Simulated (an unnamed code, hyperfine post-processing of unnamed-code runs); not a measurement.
**Hyperfine shifts in Li2MnO2 from spin-polarised DFT**

How far does Mn shift the 7Li and 17O resonances of Li2MnO2 at 320 K?

Calculated with the unnamed code; DFT, PBEsol+U, plane-wave PAW, default files (PAW set soft_2), collinear spin, scalar-relativistic.

## (1) The starting structure

Symmetry: P-3m1, No. 164, trigonal system. The conventional cell has a = 3.195 Å, b = 3.195 Å, c = 5.303 Å, α = 90.00°, β = 90.00°, γ = 120.00°. Mn has 6 O at 2.26 Å nearest. O has 4 Li at 1.95 to 2.04 Å and 3 Mn at 2.26 Å nearest. Nearest to Li lie 4 O at 1.95 to 2.04 Å. Farther neighbours and most contacts between anions are not listed.

As a file:

```cif
data_structure
_symmetry_space_group_name_H-M 'P-3m1'
_symmetry_Int_Tables_number 164
_cell_length_a 3.1950
_cell_length_b 3.1950
_cell_length_c 5.3030
_cell_angle_alpha 90.000
_cell_angle_beta 90.000
_cell_angle_gamma 120.000
_cell_volume 46.88
loop_
_atom_site_label
_atom_site_type_symbol
_atom_site_symmetry_multiplicity
_atom_site_Wyckoff_symbol
_atom_site_fract_x
_atom_site_fract_y
_atom_site_fract_z
_atom_site_occupancy
Mn1 Mn 1 a 0.00000 0.00000 0.00000 1
O1 O 2 d 0.66667 0.33333 0.75307 1
Li1 Li 2 d 0.33333 0.66667 0.63154 1
```

The cell is an entry of the Crystallography Open Database; it need not be the form that is stable at ambient conditions. The run's cell holds 10 atoms, a multiple of the primitive cell, so that one ion can be reversed against another. The atoms were relaxed beforehand at this level of theory at fixed cell, with all moments parallel.

## (2) All moments parallel

The hyperfine field is read from the state with all Mn moments parallel, which stands for the saturated paramagnet. A Hubbard U holds the open shell closer to the ion than the plain functional does, which changes how much spin reaches the ligands.

input.yaml reads:

```yaml
crystal:
  lattice:
    - [6.39, 0.0, 0.0]
    - [-1.5975, 2.76695117, 0.0]
    - [0.0, 0.0, 5.303]
  atoms:
    - { symbol: Mn, position: [0.0, 0.0, 0.0], spin: 5.0 }
    - { symbol: Mn, position: [0.5, 0.0, 0.0], spin: 5.0 }
    - { symbol: O, position: [0.3333323204, 0.3333323204, 0.7530651281] }
    - { symbol: O, position: [0.8333323204, 0.3333323204, 0.7530651281] }
    - { symbol: O, position: [0.1666676796, 0.6666676796, 0.2469348719] }
    - { symbol: O, position: [0.6666676796, 0.6666676796, 0.2469348719] }
    - { symbol: Li, position: [0.1666669658, 0.6666669658, 0.6315400615] }
    - { symbol: Li, position: [0.6666669658, 0.6666669658, 0.6315400615] }
    - { symbol: Li, position: [0.3333330342, 0.3333330342, 0.3684599385] }
    - { symbol: Li, position: [0.8333330342, 0.3333330342, 0.3684599385] }
magnetization:
  spin_polarized: true
kpoints:
  mp_grid: { grid: [8, 8, 4] }
scf:
  lower_state_search: "off"
  occupations: { method: fermi_dirac, width: 0.02 }
hamiltonian:
  xc: pbesol
  hubbard: [{ species: Mn, l: d, u_eff: 3.9 }]
output:
  efg:
    contact_densities: true
    quadrupole_moments_barn: { Mn: 0.33, O: -0.02558, Li: -0.0401 }
  forces: false
  write_density: true
  write_potential: true
  elf: true
  volumetric_format: npy
```

Run with:

```sh
$ dft run input.yaml --threads 4 --pin off --max-ram 8192MiB --backend cpu --events-out ev --progress --plain --runs-dir out
```

Numbers of over 12 decimals in the logs are rounded to 6 here.

Output:

```text
[a pick of lines, long numbers rounded; other set-up, energy and force rows are left out]
Functional definition: PBEsol
Crystal: 10 atoms, lattice volume = 93.761 Å³
Basis set: ecut = 420 eV, 1841 PW (Γ)
Symmetry: 8 space group operations
Magnetic group: BNS 164.85 (UNI 1315), of the structure as read, at distance tolerance 4.5e-5 Å
k-points: 90 of 256
Functional: x = pbesol(κ = 0.804, μ = 0.123457), c = pbesol(β = 0.046)
SCF iter   1: F=—  HF=-10802.573540 eV  |F-HF|=—  |Δ(HF+E_count)|=         —  Δρ=9.37e-2 (↑8.96e-2 ↓9.37e-2)  dr2=2.42e1  dr2_m=3.49e-1  M=10.000 μB ∫|m|=10.000 μB  β_m=0.30  ethr=3.10e-3  ⟨swp⟩=6.4  Hψ=32626  notcnv=0  defer=25
preconditioner: auto → Resta (q_TF=auto, 2.573 Å⁻¹)  ε∞=4.9  [insulator: Δε(μ)=0.683 eV  Ē_g=12.506 eV  σ=0.020 eV  W_gap=1.00  n_scr=34 (ndim 8)  ℏωp=24.9 eV  f_vac=0.000  D(μ)=0.00/eV (n_scr^D=0)  ε∞_Penn≈4.9]
SCF iter   2: F=—  HF=-10797.698600 eV  |F-HF|=—  |Δ(HF+E_count)|=    4.87e0  Δρ=3.36e-2 (↑3.36e-2 ↓2.26e-2)  dr2=2.41e0  dr2_m=5.29e-2  M=10.000 μB ∫|m|=10.000 μB  β_m=0.30  ethr=3.10e-3  ⟨swp⟩=3.0  Hψ=18968  notcnv=0  defer=1093
SCF iter   3: F=—  HF=-10797.271984 eV  |F-HF|=—  |Δ(HF+E_count)|=   4.27e-1  Δρ=1.79e-2 (↑1.79e-2 ↓1.49e-2)  dr2=9.17e-1  dr2_m=1.02e-2  M=10.000 μB ∫|m|=10.000 μB  β_m=0.52  ethr=3.10e-3  ⟨swp⟩=2.2  Hψ=10681  notcnv=0  defer=1093
SCF iter   4: F=—  HF=-10797.115186 eV  |F-HF|=—  |Δ(HF+E_count)|=   1.57e-1  Δρ=6.19e-3 (↑4.97e-3 ↓6.19e-3)  dr2=8.92e-2  dr2_m=2.01e-3  M=10.000 μB ∫|m|=10.000 μB  β_m=0.61  ethr=1.39e-3  ⟨swp⟩=2.6  Hψ=15283  notcnv=0  defer=1093
SCF iter   5: F=—  HF=-10797.139905 eV  |F-HF|=—  |Δ(HF+E_count)|=   2.47e-2  Δρ=3.03e-3 (↑3.03e-3 ↓2.20e-3)  dr2=2.12e-2  dr2_m=8.83e-4  M=10.000 μB ∫|m|=10.001 μB  β_m=0.71  ethr=1.35e-4  ⟨swp⟩=2.6  Hψ=16146  notcnv=0  defer=1078
SCF iter   6: F=—  HF=-10797.143657 eV  |F-HF|=—  |Δ(HF+E_count)|=   3.75e-3  Δρ=1.20e-3 (↑1.20e-3 ↓8.86e-4)  dr2=2.63e-3  dr2_m=4.09e-5  M=10.000 μB ∫|m|=10.001 μB  β_m=0.72  ethr=3.22e-5  ⟨swp⟩=2.3  Hψ=12593  notcnv=0  defer=1071
SCF iter   7: F=—  HF=-10797.143877 eV  |F-HF|=—  |Δ(HF+E_count)|=   2.21e-4  Δρ=4.04e-4 (↑4.04e-4 ↓2.23e-4)  dr2=2.46e-4  dr2_m=3.37e-5  M=10.000 μB ∫|m|=10.001 μB  β_m=0.86  ethr=3.99e-6  ⟨swp⟩=2.1  Hψ=12491  notcnv=0  defer=1065
SCF iter   8: F=—  HF=-10797.144070 eV  |F-HF|=—  |Δ(HF+E_count)|=   1.92e-4  Δρ=7.58e-5 (↑7.58e-5 ↓5.47e-5)  dr2=8.08e-6  dr2_m=2.31e-6  M=10.000 μB ∫|m|=10.001 μB  β_m=0.90  ethr=3.72e-7  ⟨swp⟩=2.0  Hψ=11823  notcnv=0  defer=1062
SCF iter   9: F=—  HF=-10797.144079 eV  |F-HF|=—  |Δ(HF+E_count)|=   8.82e-6  Δρ=1.69e-5 (↑1.69e-5 ↓1.41e-5)  dr2=8.88e-7  dr2_m=5.43e-8  M=10.000 μB ∫|m|=10.001 μB  β_m=0.95  ethr=1.22e-8  ⟨swp⟩=2.2  Hψ=10882  notcnv=0  defer=1062
iter 10 met the thresholds in force, and the SCF goes on: an eigenvalue changes by 0.063 meV, over its tolerance of 0.056 meV (output.eigenvalues, Limitations)
SCF iter  10: F=-10797.144079 eV  HF=-10797.144079 eV  |F-HF|=5.79e-9  |Δ(HF+E_count)|=   4.06e-7  Δρ=3.91e-6 (↑3.17e-6 ↓3.91e-6)  dr2=1.64e-8  dr2_m=6.36e-9  M=10.000 μB ∫|m|=10.001 μB  β_m=0.98  ethr=1.52e-10  ⟨swp⟩=8.1  Hψ=33907  notcnv=0
SCF iter  11: F=-10797.144079 eV  HF=-10797.144079 eV  |F-HF|=5.46e-11  |Δ(HF+E_count)|=   9.98e-9  Δρ=4.65e-7 (↑4.65e-7 ↓3.13e-7)  dr2=3.20e-10  dr2_m=4.21e-11  M=10.000 μB ∫|m|=10.001 μB  ethr=2.49e-11  ⟨swp⟩=1.0  Hψ=19946  notcnv=0
SCF 1 converged in 11 iterations: F = -10797.144079 eV  dr2 = 3.20e-10
SCF converged after 11 iterations
an eigenvalue changed by more than its tolerance at an iteration that met the thresholds in force, so the SCF went on 1 time: the last check found none over its tolerance
Magnetization: 10.0000 μB (38.0000 up, 28.0000 down)
Absolute magnetization: 10.0006 μB (∫|ρ↑−ρ↓|, with the PAW one-centre terms)
Per-site moments (μB) at R_I (Å): [(4.277272, 0.933147), (4.277272, 0.933147), (0.084935, 0.806010), (0.084935, 0.806010), (0.084935, 0.806010), (0.084935, 0.806010), (0.00481189, 0.806010), (0.00481189, 0.806010), (0.00481189, 0.806010), (0.00481189, 0.806010)]
Free energy (F): -10797.144079 eV
Fermi energy:    8.739277 eV
--- PAW observables at the nuclei: V_zz in 10²¹ V/m², potentials from the cell's mean, atoms counted from 1 ---
  atom   1  Mn V_zz =    -0.143621   η = 0.0060   by run symmetry: allowed   C_q = -1.1460 MHz
            electrostatic potential = -3027.243636 V   contact ρ = 87575.693258 e/Å³   contact ρ_s (e/Å³): all electrons -4.075873, valence +5.786169
  atom   2  Mn V_zz =    -0.143621   η = 0.0060   by run symmetry: allowed   C_q = -1.1460 MHz
            electrostatic potential = -3027.243636 V   contact ρ = 87575.693258 e/Å³   contact ρ_s (e/Å³): all electrons -4.075873, valence +5.786169
  atom   3  O  V_zz =    +0.444294   η = 0.0025   by run symmetry: allowed   C_q = -0.2748 MHz
            electrostatic potential = -622.208475 V   contact ρ = 2142.830455 e/Å³   contact ρ_s (e/Å³): all electrons +1.075213, valence +1.206244
  atom   4  O  V_zz =    +0.444294   η = 0.0025   by run symmetry: allowed   C_q = -0.2748 MHz
            electrostatic potential = -622.208475 V   contact ρ = 2142.830455 e/Å³   contact ρ_s (e/Å³): all electrons +1.075213, valence +1.206244
  atom   5  O  V_zz =    +0.444294   η = 0.0025   by run symmetry: allowed   C_q = -0.2748 MHz
            electrostatic potential = -622.208475 V   contact ρ = 2142.830455 e/Å³   contact ρ_s (e/Å³): all electrons +1.075213, valence +1.206244
  atom   6  O  V_zz =    +0.444294   η = 0.0025   by run symmetry: allowed   C_q = -0.2748 MHz
            electrostatic potential = -622.208475 V   contact ρ = 2142.830455 e/Å³   contact ρ_s (e/Å³): all electrons +1.075213, valence +1.206244
  atom   7  Li V_zz =    +0.071909   η = 0.0004   by run symmetry: allowed   C_q = -0.0697 MHz
            electrostatic potential = -170.330330 V   contact ρ = 93.192191 e/Å³   contact ρ_s (e/Å³): all electrons +0.031616, valence +0.031822
  atom   8  Li V_zz =    +0.071909   η = 0.0004   by run symmetry: allowed   C_q = -0.0697 MHz
            electrostatic potential = -170.330330 V   contact ρ = 93.192191 e/Å³   contact ρ_s (e/Å³): all electrons +0.031616, valence +0.031822
  atom   9  Li V_zz =    +0.071909   η = 0.0004   by run symmetry: allowed   C_q = -0.0697 MHz
            electrostatic potential = -170.330330 V   contact ρ = 93.192191 e/Å³   contact ρ_s (e/Å³): all electrons +0.031616, valence +0.031822
  atom  10  Li V_zz =    +0.071909   η = 0.0004   by run symmetry: allowed   C_q = -0.0697 MHz
            electrostatic potential = -170.330330 V   contact ρ = 93.192191 e/Å³   contact ρ_s (e/Å³): all electrons +0.031616, valence +0.031822
--- Band table (eV; the first three rows and the last of 180) ---
  k-point 0 ↑: bands = ["-72.5375", "-72.5342", "-41.4422", "-41.4243", "-41.4182", "-41.4124", "-41.4026", "-41.4026", "-35.7985", "-35.7257", "-35.6708", "-35.6238", "-9.8378", "-9.3266", "-9.2275", "-9.2258", "1.5790", "1.7752", "2.6908", "2.8783", "2.8783", "2.9770", "3.4467", "4.1477", "4.1477", "4.1562", "4.6578", "4.6591", "4.8106", "4.8477", "5.3796", "6.0302", "6.0409", "6.0409", "7.1611", "7.3070", "7.3070", "7.4539", "9.9363", "13.8381", "13.9530", "14.0189", "15.3283", "15.8246", "17.6612", "19.1113", "19.2296", "19.5733"]
  k-point 1 ↑: bands = ["-72.5373", "-72.5342", "-41.4422", "-41.4244", "-41.4182", "-41.4124", "-41.4026", "-41.4026", "-35.7978", "-35.7271", "-35.6697", "-35.6245", "-9.8024", "-9.3358", "-9.2771", "-9.2179", "1.8283", "1.8476", "2.7238", "2.8956", "2.8956", "2.9084", "3.2607", "4.1107", "4.1436", "4.1436", "4.6579", "4.7517", "4.9010", "5.0027", "5.4192", "5.5622", "5.9302", "5.9302", "7.1638", "7.2904", "7.4208", "7.4208", "10.5762", "12.5503", "13.3095", "14.6997", "15.7119", "15.7659", "18.1090", "18.6841", "19.4553", "19.4729"]
  k-point 2 ↑: bands = ["-72.5372", "-72.5342", "-41.4421", "-41.4244", "-41.4182", "-41.4124", "-41.4026", "-41.4026", "-35.7970", "-35.7286", "-35.6686", "-35.6251", "-9.7593", "-9.3438", "-9.3343", "-9.2108", "1.8840", "2.1973", "2.8474", "2.8575", "2.9132", "2.9132", "2.9842", "4.0762", "4.1395", "4.1395", "4.4636", "4.6581", "5.1846", "5.2115", "5.2683", "5.4053", "5.8332", "5.8332", "7.1030", "7.1584", "7.5208", "7.5209", "11.4062", "11.9436", "12.5822", "14.5676", "15.5406", "16.0778", "18.1900", "19.2719", "19.3841", "19.3841"]
  k-point 89 ↓: bands = ["-67.5797", "-67.5797", "-36.5747", "-36.5747", "-36.5547", "-36.5547", "-36.5479", "-36.5479", "-35.7170", "-35.7170", "-35.6606", "-35.6606", "-9.0569", "-9.0569", "-8.9807", "-8.9807", "3.5501", "3.5501", "3.7075", "3.7075", "4.5563", "4.5563", "4.6398", "4.6398", "5.1798", "5.1798", "5.3437", "5.3437", "11.7618", "11.7618", "12.1009", "12.1009", "12.8854", "12.8854", "12.9023", "12.9023", "13.1882", "13.1882", "14.4661", "14.4661", "14.6263", "14.6263", "17.6311", "17.6311", "17.9969", "17.9969", "19.5816", "19.5816"]
Occupation matrices written to <dir>
```

Run time: 16 s. Hardware: 4 threads of Arm Neoverse V2, shared host; peak memory 0.94 GiB.

The cell holds 10.00 μB on 2 Mn, so S = 2.50. The contact field is B = (2μ₀/3) μB ρ_s, 7.769 T for 1 e/Å³, and A_iso = γB/(2πS) sums over all ions. The valence part leaves out the polarisation of the shells that the files keep in the core (H has none; for Li and Na most or all inner electrons count as valence):

```csv
site,atom,atoms in cell,links to Mn,field (T),valence part (T),A_iso (MHz)
Li,7,4,"9 Mn through links of 79° (6), 125° (3) and 164° (3)",0.246,0.247,1.63
O,3,4,bonded to 3 Mn at 2.26 Å,8.35,9.37,-19.3
```

Spin density in the ac plane at fractional y = 0.333, with atoms of O and Li within 0.2 Å of it.

Values in e/Å³, 8 rows by 16 columns, each cell a mean:
```
0.10 0.16 0.11 0.03 0.01 0.01 0.01 0.03 0.10 0.16 0.11 0.03 0.01 0.01 0.01 0.03
0.02 0.03 0.02 0.01 0.05 0.13 0.07 0.01 0.02 0.03 0.02 0.01 0.05 0.13 0.07 0.01
0.00 0.00 0.00 0.01 0.03 0.05 0.04 0.01 0.00 0.00 0.00 0.01 0.03 0.05 0.04 0.01
0.00 0.00 0.00 0.00 0.00 0.01 0.00 0.00 0.00 0.00 0.00 0.00 0.00 0.01 0.00 0.00
0.00 0.00 0.00 0.00 0.00 0.00 0.00 0.00 0.00 0.00 0.00 0.00 0.00 0.00 0.00 0.00
0.00 0.00 0.00 0.00 0.00 0.00 0.00 0.00 0.00 0.00 0.00 0.00 0.00 0.00 0.00 0.00
0.03 0.03 0.03 0.02 0.01 0.00 0.01 0.02 0.03 0.03 0.03 0.02 0.01 0.00 0.01 0.02
0.13 0.18 0.13 0.06 0.02 0.01 0.02 0.05 0.13 0.18 0.13 0.06 0.02 0.01 0.02 0.05
```
Columns run along a (6.4 Å), rows up along c (5.3 Å). Atoms in or near the plane, at fractional coordinates: O at (0.33, 0.75), O at (0.83, 0.75), Li at (0.33, 0.37), Li at (0.83, 0.37).

## (3) One ion reversed at a time

Above the ordering point the moments are not free: their couplings set the Weiss constant, which scales every shift. Reversing one ion measures these couplings, and shows at once how much of each shift that ion sends.

input.yaml: that of step 2 with these lines changed.

```diff
@@ -6,4 +6,4 @@
   atoms:
-    - { symbol: Mn, position: [0.0, 0.0, 0.0], spin: 5.0 }
-    - { symbol: Mn, position: [0.5, 0.0, 0.0], spin: 5.0 }
+    - { symbol: Mn, position: [0.0, 0.0, 0.0], spin: -4.3 }
+    - { symbol: Mn, position: [0.5, 0.0, 0.0], spin: 4.3 }
     - { symbol: O, position: [0.3333323204, 0.3333323204, 0.7530651281] }
@@ -31,5 +31 @@
   forces: false
-  write_density: true
-  write_potential: true
-  elf: true
-  volumetric_format: npy
```

Output:

```text
[a pick of lines, long numbers rounded; other set-up, energy and force rows are left out]
[...]
atom   1  Mn V_zz =    -0.168328   η = 0.5655   by run symmetry: allowed   C_q = -1.3432 MHz
[...]
atom   2  Mn V_zz =    -0.168349   η = 0.5656   by run symmetry: allowed   C_q = -1.3433 MHz
[...]
atom   3  O  V_zz =    +0.418004   η = 0.0722   by run symmetry: allowed   C_q = -0.2585 MHz
[...]
atom   4  O  V_zz =    +0.418036   η = 0.0724   by run symmetry: allowed   C_q = -0.2586 MHz
[...]
atom   5  O  V_zz =    +0.418036   η = 0.0724   by run symmetry: allowed   C_q = -0.2586 MHz
[...]
atom   6  O  V_zz =    +0.418004   η = 0.0722   by run symmetry: allowed   C_q = -0.2585 MHz
[...]
atom   7  Li V_zz =    +0.071870   η = 0.0018   by run symmetry: allowed   C_q = -0.0697 MHz
[...]
atom   8  Li V_zz =    +0.071893   η = 0.0016   by run symmetry: allowed   C_q = -0.0697 MHz
[...]
atom   9  Li V_zz =    +0.071893   η = 0.0016   by run symmetry: allowed   C_q = -0.0697 MHz
[...]
atom  10  Li V_zz =    +0.071870   η = 0.0018   by run symmetry: allowed   C_q = -0.0697 MHz
[...]
Occupation matrices written to <dir>
```

The job ended after 14 s (4 threads; peak memory 0.97 GiB).

The parallel state has -10797.1441 eV at zero smearing. Each flip reverses one ion with all its periodic images. It gives an energy and, by half the change of the contact field, the share of that set of ions in each shift at 320 K (ppm; atoms of one site can get unlike shares):

```csv
atom reversed,energy (eV),change (meV),Li,O
Mn1,-10797.1896,-45.5,115 / 1090,13800 / 27100
```

In mean-field theory Θ = ΔE (S + 1) / (6 S k_B): Θ = -123 K. Couplings between an ion and its own images are missing, and in this cell images lie no farther than 1.2 times the shortest distance between magnetic ions, so couplings that may matter are lost and this Θ is not relied on. Θ = 0 is used for the shifts.

## (4) Cost against result

Spin transfer to the ligands hangs on how far the functional delocalises the open shell, so other levels show how much the fields depend on it.

Contact fields (T) with all moments parallel; times on 4 threads of Arm Neoverse V2, shared host. HSE06 ran on a 6×6×3 mesh, against 8×8×4 for the first row. r2SCANh ran on a 6×6×3 mesh, against 8×8×4 for the first row. Each level takes the cutoff that its files ask for.

```csv
level,moment (μB),time,Li,O
PBEsol +U Mn 3.9 eV,10.00,16 s,0.246,8.35
r2SCAN,10.00,31 s,0.181,11.3
r2SCAN +U Mn 1 eV,10.00,34 s,0.166,10.8
HSE06,10.00,75 s,0.163,9.20
r2SCANh,10.00,1.8 min,0.131,10.7
```

## (5) Scaling to the paramagnet

The shift is δ = B · g μB (S + 1) / (3 k_B (T − Θ)) with g = 2; at 320 K and Θ = 0 K one tesla gives 4898 ppm. The anisotropy is a sum over point dipoles on the Mn ions, scaled alike; on atoms bound to Mn, spin in their own p shell adds an anisotropy that this leaves out.

```csv
site,nucleus,δ_iso (ppm),with the calculated Θ,reduced anisotropy (ppm),asymmetry
Li,7Li,1200,868,2840,0.00
O,17O,40900,29500,-72,0.00
```

The reduced anisotropy is δ_zz − δ_iso, with zz the principal value farthest from δ_iso. The Weiss constant adds its own doubt: exchange couplings from semilocal functionals with a U can miss even their sign, and a Θ lower by 100 K would lower every shift by 24 %.

7Li MAS at 9.4 T (155.6 MHz), 20 kHz, 320 K; contact and dipolar shift alone, no orbital or quadrupolar part; the isotropic lines and the strongest sidebands, 30 of 38 lines. NMR lines, with heights relative to the strongest:

```csv
position (ppm),label,intensity
-339.8,Li -12,20
-211.2,Li -11,57
-82.6,Li -10,100
45.9,Li -9,95
174.5,Li -8,74
303.1,Li -7,53
431.7,Li -6,25
560.2,Li -5,25
688.8,Li -4,30
817.4,Li -3,44
946.0,Li -2,35
1074.5,Li -1,21
1203.1,Li centre,24
1331.7,Li +1,29
1460.2,Li +2,31
1588.8,Li +3,19
1717.4,Li +4,21
1846.0,Li +5,30
1974.5,Li +6,18
2103.1,Li +7,19
2231.7,Li +8,26
2360.3,Li +9,17
2488.8,Li +10,23
2746.0,Li +12,23
2874.5,Li +13,20
3003.1,Li +14,17
3260.3,Li +16,16
3388.8,Li +17,20
3517.4,Li +18,22
3646.0,Li +19,20
```

## (6) What came out

| Property | Result |
| --- | --- |
| spin of Mn | 2.50 |
| Weiss constant, mean field (rough, not used) | -123 K |
| 7Li contact shift at 320 K, Θ = 0 K | 1200 ppm |
| 17O contact shift at 320 K, Θ = 0 K | 40900 ppm |

What this shows: At 320 K the Mn moments shift 7Li on Li by 1200 ppm and 17O on O by 40900 ppm, scaled with a pure Curie law. No measured Weiss constant is at hand, and the one from single flips is too rough to scale with, so the shifts are given for a pure Curie law; each 30 K of Θ would move them by about 9 %. The flip reverses only 4 of the 6 nearest couplings; if all are alike and farther ones are small, Θ would be near -185 K, and at 320 K every shift would be 0.63 times the value at Θ = 0. The calculated Θ of -123 K would multiply them by 0.72. Over the levels shown that keep the moment, the field at Li runs from 0.131 T (r2SCANh) to 0.246 T (PBEsol +U Mn 3.9 eV). 2 further runs of this session (trial settings, or flips that did not finish) are not shown. All this holds only well above the ordering temperature and the strongest exchange, neither of which is computed. The orbital (chemical) shift and the pseudocontact shift from g anisotropy are not included. For anions bound to the magnetic ion the point-dipole anisotropy lacks the spin in their own p orbitals, and their lines are broad and relax fast. The dipole sum is for a spherical crystallite; bulk susceptibility, which broadens real lines, and quadrupolar couplings are left out.

[Logs are printed without paths, hosts, clocks, repeated set-up lines and the standing remarks that a program may print on its own settings, such as how far it seeks lower states.]

[Hosts, paths, dates, database ids (printed as entryN), source tags and the programs' standing remarks are cut or masked in the printed files.]
